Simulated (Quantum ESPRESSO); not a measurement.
Consider Nd2O3 (P-3m1).

```xyz
5
Lattice="3.8472 0.0000 0.0000 -1.9236 3.3317 0.0000 0.0000 0.0000 6.0204" Properties=species:S:1:pos:R:3 pbc="T T T"
Nd    0.0000    2.2212    1.4922
Nd    1.9236    1.1106    4.5282
O     0.0000    0.0000    0.0000
O     0.0000    2.2212    3.8841
O     1.9236    1.1106    2.1363
```

Absorber: atom 1, with 3 O at 2.31 Å, 1 O at 2.39 Å and 3 O at 2.68 Å (7-fold, site symmetry 3m). Method: Quantum ESPRESSO XSpectra, LDA, full core hole (charged cell), 15-atom cell with 6.7 Å between holes, 4×4×4 k points, dipole transitions, Lorentzian half width 1.82 eV (not a setting of the program: the run's 0.4 eV curve was folded afterwards with a further Lorentzian), without spin-orbit coupling.

Question: Predict the near-edge structure at the Nd L₃ edge.

Main maxima up to 30 eV above the zero (height): 2.0 eV (2.22) and 14.4 eV (0.65). At an L edge the dipole rule selects empty d (and weakly s) states on the absorber, and the strong line at the onset measures the empty part of its d band. 

The Nd L₃ spectrum (energy from the lowest empty level; intensity scaled to a mean of 1 over the first 20 eV; folded afterwards to Lorentzian half width 1.82 eV; the points at xe0, where the cut of filled states can leave a spike, are interpolated; polarised curves are means over the symmetry-equivalent atoms):

```tsv
E (eV)	isotropic	ε ⊥ c	ε ∥ c
-2.0	0.70	0.70	0.72
-1.0	1.13	1.12	1.16
0.0	1.73	1.70	1.79
1.0	2.11	2.07	2.19
2.0	2.22	2.23	2.20
3.0	2.06	2.11	1.97
4.0	1.72	1.77	1.62
5.0	1.34	1.38	1.27
6.0	1.01	1.02	0.99
7.0	0.79	0.78	0.81
8.0	0.67	0.65	0.71
9.0	0.61	0.60	0.65
10.0	0.59	0.59	0.60
11.0	0.60	0.60	0.59
12.0	0.61	0.62	0.60
13.0	0.63	0.63	0.62
14.0	0.65	0.65	0.65
15.0	0.65	0.65	0.65
16.0	0.62	0.63	0.62
17.0	0.61	0.62	0.60
18.0	0.62	0.62	0.60
19.0	0.62	0.62	0.62
20.0	0.59	0.58	0.61
21.0	0.57	0.55	0.59
22.0	0.57	0.55	0.60
23.0	0.59	0.57	0.63
24.0	0.64	0.62	0.68
25.0	0.68	0.66	0.71
26.0	0.70	0.69	0.71
27.0	0.72	0.71	0.72
28.0	0.74	0.75	0.73
29.0	0.76	0.77	0.75
30.0	0.77	0.78	0.75
31.0	0.78	0.78	0.77
32.0	0.79	0.79	0.78
```

Only the L₃ part is meant: spin–orbit coupling of the core level isn't computed and the L₂ copy isn't added. The run has no spin polarisation, although Nd can carry a moment. Lanthanide 4f electrons are frozen in the core. The structure is a computed Materials Project entry and may be a hypothetical form.

Wall times of the underlying runs (LDA, Nd2O3, cutoff 47 Ry), all on 4 MPI ranks of AMD EPYC 9R45 (Zen 5), shared host:

| program | run | atoms | k-mesh | core hole | wall time |
| --- | --- | --- | --- | --- | --- |
| Quantum ESPRESSO's pw.x | SCF | 5 | 8×8×5 | – | 12 s |
| Quantum ESPRESSO's pw.x | SCF | 15 | 4×4×4 | FCH | 43 s |
| Quantum ESPRESSO's xspectra.x | absorption spectrum | 15 | 4×4×4 | FCH | 5 min |

Each time is that of one step. Some steps read the files of earlier runs, which need not all be listed here.

[Banner, clock and machine lines of the logs are left out without a mark of their own.]

[Logs are printed without paths, hosts, clocks, repeated set-up lines and the standing remarks that a program may print on its own settings, such as how far it seeks lower states.]

[Hosts, paths, dates, database ids (printed as entryN), source tags and the programs' standing remarks are cut or masked in the printed files.]

[Lists of maxima count a maximum above −3 eV only where it reaches 4 % of the highest in the window and stands out from its surroundings by 2 % of it (1.5 % where it reaches 55 %); shoulders and weaker maxima are passed over, and of the rest the first, up to two pre-edge ones and the few strongest are named.]

[This study's Quantum ESPRESSO runs used version 7.5.]
